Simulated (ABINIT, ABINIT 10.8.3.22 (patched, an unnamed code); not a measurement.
## Na2H6Pt (Fm-3m): one start, several treatments of the self-energy

Aim: compare treatments of exchange, screening and correlation for the gap of Na2H6Pt (Fm-3m).

Main program and level: ABINIT 10.8.3.22 (patched build); LDA and many-body steps on it, plane waves.

**1. The starting structure**

It takes space group Fm-3m (No. 225, cubic). Conventional cell: a = 7.259 Å, b = 7.259 Å, c = 7.259 Å, α = 90.00°, β = 90.00°, γ = 90.00°. Nearest to Na lie 12 H at 2.57 Å. Nearest to H lie 1 Pt at 1.64 Å and 4 H at 2.32 Å and 4 Na at 2.57 Å. Nearest to Pt lie 6 H at 1.64 Å. Farther neighbours are not listed.

The cell and positions are those that the Materials Project relaxed with its own functionals (PBE, PBE+U or r2SCAN), kept fixed. Spin-orbit coupling is left out unless a step names it.

**2. Empty states on the mesh, 2×2×2 mesh, 192 bands**

This step: ABINIT 10.8.3.22 (patched build); DFT, LDA, plane waves, norm-conserving pseudopotentials.

The sums over transitions need many empty states on a uniform mesh; this step solves for them.

run.abi reads:

```
acell 3*1.0 Angstrom
rprim 
  0.000000000000 3.629315950000 3.629315950000
  3.629315950000 0.000000000000 3.629315950000
  3.629315950000 3.629315950000 0.000000000000
ntypat 3
znucl 11 1 78
natom 9
typat 1 1 2 2 2 2 2 2 3
xred 
  0.750000000000 0.750000000000 0.750000000000
  0.250000000000 0.250000000000 0.250000000000
  0.774464350000 0.774464350000 0.225535650000
  0.225535650000 0.774464350000 0.225535650000
  0.774464350000 0.225535650000 0.225535650000
  0.225535650000 0.225535650000 0.774464350000
  0.774464350000 0.225535650000 0.774464350000
  0.225535650000 0.774464350000 0.774464350000
  0.000000000000 0.000000000000 0.000000000000
pp_dirpath "pseudos"
pseudos "Na.upf, H.upf, Pt.upf"
ecut 38
ngkpt 2 2 2
nshiftk 1
shiftk 0 0 0
kptopt 1
chksymbreak 0
iscf -2
irdden 1
istwfk *1
nband 192
nbdbuf 16
tolwfr 1e-09
nstep 60
prtvol 0
indata_prefix "in"
outdata_prefix "out"
tmpdata_prefix "tmp"
```

Launch:

```sh
abinit run.abi > log
```

Numbers of over 12 decimals in the logs are rounded to 6 here.

What it wrote:

```text
.Version 10.8.3.22 of ABINIT. v10.8.2 released Aug 2026.

 Symmetries : space group Fm -3 m (#225); Bravais cF (face-center cubic)
[... echo of the input left out ...]
== DATASET  1 ==================================================================
-   mpi_nproc: 1, omp_nthreads: -1 (-1 if OMP is not activated)

--- !DatasetInfo
iteration_state: {dtset: 1, }
dimensions: {natom: 9, nkpt: 3, mband: 192, nsppol: 1, nspinor: 1, nspden: 1, mpw: 7239, }
cutoff_energies: {ecut:  38.0, pawecutdg:  -1.0, }
[...]
2.82422    2.82422    2.83286    2.84716    2.84716    2.85753    2.85753    2.85753
   2.86428    2.86428    2.86428    3.04082    3.04408    3.09197    3.09518    3.09763
 prteigrs : prtvol=0 or 1, do not print more k-points.

== END DATASET(S) ==============================================================
================================================================================

 -outvars: echo values of variables after computation  --------
            nband         192
             nkpt           3
          spgroup         225
 [... the other variables as echoed above ...]

 Calculation completed.
```

It took 2.8 min on 1 MPI rank of Arm Neoverse V2, shared host; peak memory 0.15 GiB.

This step gave:

```
gap                                                           : 3.341 eV
k of the valence top                                          : 0.5, 0, 0
k of the conduction bottom                                    : 0.5, 0.5, 0
least direct gap                                              : 4.115 eV
k points computed                                             : 3
lowest point of the top converged band, above the valence top : 75.9247 eV
```

On this mesh the gap is 3.341 eV.

The density comes from a self-consistent run that is not shown.

**3. Screening, 2×2×2 mesh, 84 bands, screening to 114.3 eV**

The RPA dielectric matrix is built and inverted for each q.

This step: RPA screening on LDA, plane waves, norm-conserving pseudopotentials.

run.abi, as its differences from that of step 2:

```diff
@@ -27,10 +27,11 @@
 chksymbreak 0
-iscf -2
-irdden 1
 istwfk *1
-nband 192
-nbdbuf 16
-tolwfr 1e-09
-nstep 60
-prtvol 0
+occopt 1
+irdwfk 1
+optdriver 3
+nband 84
+ecuteps 4.2
+inclvkb 2
+awtr 1
+symchi 1
 indata_prefix "in"
```

Launch:

```sh
abinit run.abi > log
```

What it wrote:

```text
.Version 10.8.3.22 of ABINIT. v10.8.2 released Aug 2026.

 Symmetries : space group Fm -3 m (#225); Bravais cF (face-center cubic)
[... echo of the input left out ...]
== DATASET  1 ==================================================================
-   mpi_nproc: 1, omp_nthreads: -1 (-1 if OMP is not activated)

--- !DatasetInfo
iteration_state: {dtset: 1, }
dimensions: {natom: 9, nkpt: 3, mband: 84, nsppol: 1, nspinor: 1, nspden: 1, mpw: 7239, }
cutoff_energies: {ecut:  38.0, pawecutdg:  -1.0, }
electrons: {nelect:   4.20000000E+01, charge:   0.00000000E+00, occopt:   1.00000000E+00, tsmear:   1.00000000E-02, }

 SCREENING: Calculation of the susceptibility and dielectric matrices

 Based on a program developped by R.W. Godby, V. Olevano, G. Onida, and L. Reining.
 Incorporated in ABINIT by V. Olevano, G.-M. Rignanese, and M. Torrent.
.Using double precision arithmetic ; gwpc =  8

[... cell and pseudopotentials left out ...]
--------------------------------------------------------------------------------

 ==== K-mesh for the wavefunctions ====
 Number of points in the irreducible wedge :     3
[... list of points left out ...]
 Together with 48 symmetry operations and time-reversal symmetry
 yields     8 points in the full Brillouin Zone.

 ==== Q-mesh for the screening function ====
 Number of points in the irreducible wedge :     3
[... list of points left out ...]
 Together with 48 symmetry operations and time-reversal symmetry
 yields     8 points in the full Brillouin Zone.

 setmesh: FFT mesh size selected  =    36x   36x   36
          total number of points  =        46656

 vcoul_init : cutoff-mode = AUXILIARY_FUNCTION
 q-points for optical limit:   1
     1)      0.000010    0.000020    0.000030

- screening: taking advantage of time-reversal symmetry
- Maximum band index for partially occupied states nbvw = 21
- Remaining bands to be divided among processors   nbcw = 63
- Number of bands treated by each node ~63

 Number of electrons calculated from density =   42.0000; Expected =   42.0000
 average of density, n =  0.065095
 r_s =    1.5421
 omega_plasma =   24.6110 [eV]

 calculating chi0 at frequencies [eV] :
  1    0.000000E+00    0.000000E+00
  2    0.000000E+00    2.461103E+01

--------------------------------------------------------------------------------
  q-point number  1        q = ( 0.000000, 0.000000, 0.000000) [r.l.u.]
--------------------------------------------------------------------------------
[... chi0 elements left out ...]
 For q-point:  0.000010 0.000020 0.000030
  dielectric constant =   4.1050
  dielectric constant without local fields =   5.0990

  Average fulfillment of the sum rule on Im[epsilon] for q-point    1 :     42.85  [%]
[... wings left out ...]
  q-point number  2        q = ( 0.500000, 0.000000, 0.000000) [r.l.u.]
--------------------------------------------------------------------------------
[... chi0 elements left out ...]
  Average fulfillment of the sum rule on Im[epsilon] for q-point    2 :     49.60  [%]

 [... 1 further q-points ...]
```

Run time: 31 s. Hardware: 1 MPI rank; peak memory 0.41 GiB.

Numbers from this step:

* ε∞ with local fields, on this mesh, along the program's q direction: 4.105
* the same without local fields: 5.099
* plasma frequency: 24.61 eV
* plane waves in the screening matrix: 283

Local fields lower ε∞ by 19 %. On a Γ-centred mesh this coarse the value itself is usually too large, while a short band sum pulls it down.

**4. G0W0, Godby-Needs plasmon pole**

The self-energy is evaluated for the states that the input lists, and the levels follow from it, in one-shot runs by the linearised quasiparticle equation.

This step: G0W0 on LDA, plane waves, norm-conserving pseudopotentials.

run.abi, as its differences from that of step 3:

```diff
@@ -30,8 +30,19 @@
 irdwfk 1
-optdriver 3
+optdriver 4
 nband 84
+gwcalctyp 0
+ecutsigx 38
+symsigma 1
+nkptgw 3
+kptgw 
+  0.5000000000 0.0000000000 0.0000000000
+  0.5000000000 0.5000000000 0.0000000000
+  0.0000000000 0.0000000000 0.0000000000
+bdgw 
+  20 23
+  20 23
+  19 24
 ecuteps 4.2
-inclvkb 2
-awtr 1
-symchi 1
+irdscr 1
+ppmodel 1
 indata_prefix "in"
```

Launch:

```sh
abinit run.abi > log
```

What it wrote:

```text
.Version 10.8.3.22 of ABINIT. v10.8.2 released Aug 2026.

 Symmetries : space group Fm -3 m (#225); Bravais cF (face-center cubic)
[... echo of the input left out ...]
== DATASET  1 ==================================================================
-   mpi_nproc: 1, omp_nthreads: -1 (-1 if OMP is not activated)

--- !DatasetInfo
iteration_state: {dtset: 1, }
dimensions: {natom: 9, nkpt: 3, mband: 84, nsppol: 1, nspinor: 1, nspden: 1, mpw: 7239, }
cutoff_energies: {ecut:  38.0, pawecutdg:  -1.0, }
electrons: {nelect:   4.20000000E+01, charge:   0.00000000E+00, occopt:   1.00000000E+00, tsmear:   1.00000000E-02, }

 SIGMA: Calculation of the GW corrections

 Based on a program developped by R.W. Godby, V. Olevano, G. Onida, and L. Reining.
 Incorporated in ABINIT by V. Olevano, G.-M. Rignanese, and M. Torrent.
.Using double precision arithmetic ; gwpc =  8

[... cell and pseudopotentials left out ...]
--------------------------------------------------------------------------------

 ==== K-mesh for the wavefunctions ====
 Number of points in the irreducible wedge :     3
[... list of points left out ...]
 Together with 48 symmetry operations and time-reversal symmetry
 yields     8 points in the full Brillouin Zone.

 ==== Q-mesh for screening function ====
 Number of points in the irreducible wedge :     3
[... list of points left out ...]
 Together with 48 symmetry operations and time-reversal symmetry
 yields     8 points in the full Brillouin Zone.

 vcoul_init : cutoff-mode = AUXILIARY_FUNCTION
 q-points for optical limit:   1
     1)      0.000010    0.000020    0.000030
 setmesh: FFT mesh size selected  =    54x   54x   54
          total number of points  =       157464

 Number of electrons calculated from density =   42.0000; Expected =   42.0000
 average of density, n =  0.065095
 r_s =    1.5421
 omega_plasma =   24.6110 [eV]

 === KS Band Gaps ===
  >>>> For spin  1
   Minimum direct gap =   4.1149 [eV], located at k-point      :   0.5000  0.5000  0.0000
   Fundamental gap    =   3.3410 [eV], Top of valence bands at :   0.5000  0.0000  0.0000
                                       Bottom of conduction at :   0.5000  0.5000  0.0000
 SIGMA fundamental parameters:
 PLASMON POLE MODEL  1
 number of plane-waves for SigmaX                 7239
 number of plane-waves for SigmaC and W            283
 number of plane-waves for wavefunctions          7239
 number of bands                                    84
 number of independent spin polarizations            1
 number of spinorial components                      1
 number of k-points in IBZ                           3
 number of q-points in IBZ                           3
 number of symmetry operations                      48
 number of k-points in BZ                            8
 number of q-points in BZ                            8
 number of frequencies for dSigma/dE                 9
 frequency step for dSigma/dE [eV]                0.25
 number of omega for Sigma on real axis              0
 max omega for Sigma on real axis  [eV]           0.00
 zcut for avoiding poles [eV]                     0.10

 EPSILON^-1 parameters (SCR file):
 dimension of the eps^-1 matrix on file            283
 dimension of the eps^-1 matrix used               283
 number of plane-waves for wavefunctions          7239
 number of bands                                    84
 number of q-points in IBZ                           3
 number of frequencies                               2
 number of real frequencies                          1
 number of imag frequencies                          1

 matrix elements of self-energy operator (all in [eV])

 Perturbative Calculation

--- !SelfEnergy_ee
iteration_state: {dtset: 1, }
kpoint     : [   0.500,    0.000,    0.000, ]
spin       : 1
KS_gap     :    5.659
QP_gap     :    8.051
Delta_QP_KS:    2.392
data: !SigmaeeData |
     Band     E0 <VxcDFT>   SigX SigC(E0)      Z dSigC/dE  Sig(E)    E-E0       E
       20   0.268 -12.043 -14.985   2.049   0.816  -0.225 -12.772  -0.729  -0.461
       21   0.268 -12.043 -14.985   2.049   0.816  -0.225 -12.772  -0.729  -0.461
       22   5.927 -13.071  -8.494  -2.573   0.830  -0.205 -11.408   1.663   7.590
       23   5.927 -13.071  -8.494  -2.573   0.830  -0.205 -11.408   1.663   7.590

--- !SelfEnergy_ee
iteration_state: {dtset: 1, }
kpoint     : [   0.500,    0.500,    0.000, ]
spin       : 1
KS_gap     :    4.115
QP_gap     :    6.401
Delta_QP_KS:    2.286
data: !SigmaeeData |
     Band     E0 <VxcDFT>   SigX SigC(E0)      Z dSigC/dE  Sig(E)    E-E0       E
       20  -0.506 -11.507 -14.575   2.077   0.815  -0.227 -12.314  -0.808  -1.314
       21  -0.506 -11.507 -14.575   2.077   0.815  -0.227 -12.314  -0.808  -1.314
[...]
--- !SelfEnergy_ee
iteration_state: {dtset: 1, }
kpoint     : [   0.000,    0.000,    0.000, ]
spin       : 1
KS_gap     :    5.839
QP_gap     :    8.091
Delta_QP_KS:    2.252
data: !SigmaeeData |
     Band     E0 <VxcDFT>   SigX SigC(E0)      Z dSigC/dE  Sig(E)    E-E0       E
[...]
22   5.910  -9.452  -4.524  -3.161   0.844  -0.184  -7.960   1.492   7.402
       23   7.578 -14.647  -9.643  -2.713   0.820  -0.219 -12.768   1.879   9.458
       24   7.578 -14.647  -9.643  -2.713   0.820  -0.219 -12.768   1.879   9.458

 New Fermi energy :        8.499005E-02 Ha ,    2.312697E+00 eV

 === QP Band Gaps ===
  >>>> For spin  1
   Minimum direct gap =   6.4005 [eV], located at k-point      :   0.5000  0.5000  0.0000
   Fundamental gap    =   5.5480 [eV], Top of valence bands at :   0.5000  0.0000  0.0000
                                       Bottom of conduction at :   0.5000  0.5000  0.0000

== END DATASET(S) ==============================================================
================================================================================

 -outvars: echo values of variables after computation  --------
           etotal      0.0000000000E+00
            nband          84
             nkpt           3
          spgroup         225
 [... the other variables as echoed above ...]

 Calculation completed.
```

Run time: 19 s. Hardware: 1 MPI rank; peak memory 0.35 GiB.

This step gave:

```
G0W0 gap on the points computed              : 5.548 eV
starting gap on the mesh                     : 3.341 eV
k of the valence top                         : 0.5, 0, 0
k of the conduction bottom                   : 0.5, 0.5, 0
Z at the valence top                         : 0.816
Z at the conduction bottom                   : 0.837
least direct G0W0 gap on the computed points : 6.401 eV
```

The gap on the mesh goes from 3.34 eV to 5.55 eV, a correction of +2.21 eV.

**5. G0W0, von der Linden-Horsch plasmon pole**

run.abi, as its differences from that of step 4:

```diff
@@ -46,3 +46,3 @@
 irdscr 1
-ppmodel 1
+ppmodel 3
 indata_prefix "in"
```

Launch:

```sh
abinit run.abi > log
```

What it wrote:

```text
.Version 10.8.3.22 of ABINIT. v10.8.2 released Aug 2026.

 Symmetries : space group Fm -3 m (#225); Bravais cF (face-center cubic)
[... echo of the input left out ...]
== DATASET  1 ==================================================================
-   mpi_nproc: 1, omp_nthreads: -1 (-1 if OMP is not activated)

--- !DatasetInfo
iteration_state: {dtset: 1, }
dimensions: {natom: 9, nkpt: 3, mband: 84, nsppol: 1, nspinor: 1, nspden: 1, mpw: 7239, }
cutoff_energies: {ecut:  38.0, pawecutdg:  -1.0, }
electrons: {nelect:   4.20000000E+01, charge:   0.00000000E+00, occopt:   1.00000000E+00, tsmear:   1.00000000E-02, }

 SIGMA: Calculation of the GW corrections

 Based on a program developped by R.W. Godby, V. Olevano, G. Onida, and L. Reining.
 Incorporated in ABINIT by V. Olevano, G.-M. Rignanese, and M. Torrent.
.Using double precision arithmetic ; gwpc =  8

[... cell and pseudopotentials left out ...]
--------------------------------------------------------------------------------

 ==== K-mesh for the wavefunctions ====
 Number of points in the irreducible wedge :     3
[... list of points left out ...]
 Together with 48 symmetry operations and time-reversal symmetry
 yields     8 points in the full Brillouin Zone.

 ==== Q-mesh for screening function ====
 Number of points in the irreducible wedge :     3
[... list of points left out ...]
 Together with 48 symmetry operations and time-reversal symmetry
 yields     8 points in the full Brillouin Zone.

 vcoul_init : cutoff-mode = AUXILIARY_FUNCTION
 q-points for optical limit:   1
     1)      0.000010    0.000020    0.000030
 setmesh: FFT mesh size selected  =    54x   54x   54
          total number of points  =       157464

 Number of electrons calculated from density =   42.0000; Expected =   42.0000
[...]
Perturbative Calculation

--- !SelfEnergy_ee
iteration_state: {dtset: 1, }
kpoint     : [   0.500,    0.000,    0.000, ]
spin       : 1
KS_gap     :    5.659
QP_gap     :    8.398
Delta_QP_KS:    2.739
data: !SigmaeeData |
     Band     E0 <VxcDFT>   SigX SigC(E0)      Z dSigC/dE  Sig(E)    E-E0       E
       20   0.268 -12.043 -14.985   1.743   0.875  -0.142 -13.093  -1.050  -0.782
       21   0.268 -12.043 -14.985   1.743   0.875  -0.142 -13.093  -1.050  -0.782
       22   5.927 -13.071  -8.494  -2.679   0.890  -0.124 -11.382   1.689   7.616
[...]
--- !SelfEnergy_ee
iteration_state: {dtset: 1, }
kpoint     : [   0.500,    0.500,    0.000, ]
spin       : 1
KS_gap     :    4.115
QP_gap     :    6.682
Delta_QP_KS:    2.567
data: !SigmaeeData |
     Band     E0 <VxcDFT>   SigX SigC(E0)      Z dSigC/dE  Sig(E)    E-E0       E
[...]
--- !SelfEnergy_ee
iteration_state: {dtset: 1, }
kpoint     : [   0.000,    0.000,    0.000, ]
spin       : 1
KS_gap     :    5.839
QP_gap     :    8.285
Delta_QP_KS:    2.445
data: !SigmaeeData |
     Band     E0 <VxcDFT>   SigX SigC(E0)      Z dSigC/dE  Sig(E)    E-E0       E
[...]
23   7.578 -14.647  -9.643  -2.715   0.885  -0.130 -12.622   2.025   9.603
       24   7.578 -14.647  -9.643  -2.715   0.885  -0.130 -12.622   2.025   9.603

 New Fermi energy :        7.767717E-02 Ha ,    2.113703E+00 eV

 === QP Band Gaps ===
  >>>> For spin  1
   Minimum direct gap =   6.6815 [eV], located at k-point      :   0.5000  0.5000  0.0000
   Fundamental gap    =   5.7911 [eV], Top of valence bands at :   0.5000  0.0000  0.0000
                                       Bottom of conduction at :   0.5000  0.5000  0.0000

== END DATASET(S) ==============================================================
================================================================================

 -outvars: echo values of variables after computation  --------
           etotal      0.0000000000E+00
            nband          84
             nkpt           3
          spgroup         225
 [... the other variables as echoed above ...]

 Calculation completed.
```

Run time: 10 s. Hardware: 1 MPI rank; peak memory 0.35 GiB.

Numbers from this step:

| Property | Result |
| --- | --- |
| G0W0 gap on the points computed | 5.791 eV |
| starting gap on the mesh | 3.341 eV |
| k of the valence top | 0.5, 0, 0 |
| k of the conduction bottom | 0.5, 0.5, 0 |
| Z at the valence top | 0.875 |
| Z at the conduction bottom | 0.894 |
| least direct G0W0 gap on the computed points | 6.681 eV |

Against G0W0 in ABINIT (2×2×2 mesh, 84 bands, screening to 114.3 eV, Godby-Needs plasmon pole), the gap moves by +0.243 eV.

**6. G0W0, Engel-Farid plasmon pole**

run.abi, as its differences from that of step 5:

```diff
@@ -46,3 +46,3 @@
 irdscr 1
-ppmodel 3
+ppmodel 4
 indata_prefix "in"
```

Launch:

```sh
abinit run.abi > log
```

What it wrote:

```text
.Version 10.8.3.22 of ABINIT. v10.8.2 released Aug 2026.

 Symmetries : space group Fm -3 m (#225); Bravais cF (face-center cubic)
[... echo of the input left out ...]
== DATASET  1 ==================================================================
-   mpi_nproc: 1, omp_nthreads: -1 (-1 if OMP is not activated)

--- !DatasetInfo
iteration_state: {dtset: 1, }
dimensions: {natom: 9, nkpt: 3, mband: 84, nsppol: 1, nspinor: 1, nspden: 1, mpw: 7239, }
cutoff_energies: {ecut:  38.0, pawecutdg:  -1.0, }
[...]
Minimum direct gap =   6.4913 [eV], located at k-point      :   0.5000  0.5000  0.0000
   Fundamental gap    =   5.6340 [eV], Top of valence bands at :   0.5000  0.0000  0.0000
                                       Bottom of conduction at :   0.5000  0.5000  0.0000

== END DATASET(S) ==============================================================
================================================================================

 -outvars: echo values of variables after computation  --------
           etotal      0.0000000000E+00
            nband          84
             nkpt           3
          spgroup         225
 [... the other variables as echoed above ...]

 Calculation completed.
```

Elapsed: 10 s, on 1 MPI rank; peak memory 0.35 GiB.

This step gave:

| Quantity | Value |
| --- | --- |
| G0W0 gap on the points computed | 5.634 eV |
| starting gap on the mesh | 3.341 eV |
| k of the valence top | 0.5, 0, 0 |
| k of the conduction bottom | 0.5, 0.5, 0 |
| least direct G0W0 gap on the computed points | 6.491 eV |

Against G0W0 in ABINIT (2×2×2 mesh, 84 bands, screening to 114.3 eV, Godby-Needs plasmon pole), the gap moves by +0.086 eV.

[end of part 1 of 2]

[Paths, hosts, dates, memory and timing lines, banners, echoed tables and standing remarks are left out of the program output.]

[Logs are printed without paths, hosts, clocks, repeated set-up lines and the standing remarks that a program may print on its own settings, such as how far it seeks lower states.]

[Runs of the session that timed out or met a known fault of the program may be left out.]

[Hosts, paths, dates, database ids (printed as entryN), source tags and the programs' standing remarks are cut or masked in the printed files.]

[G0W0 gaps are taken among the corrected bands and points alone; a level outside them can change the order at an edge.]

[Where the unnamed code stands beside ABINIT at settings called matched, ABINIT's density can come from a denser mesh and the files from another edition; pairs whose starting gaps differed by over 0.03 eV were left out, so agreement reads better than it is.]
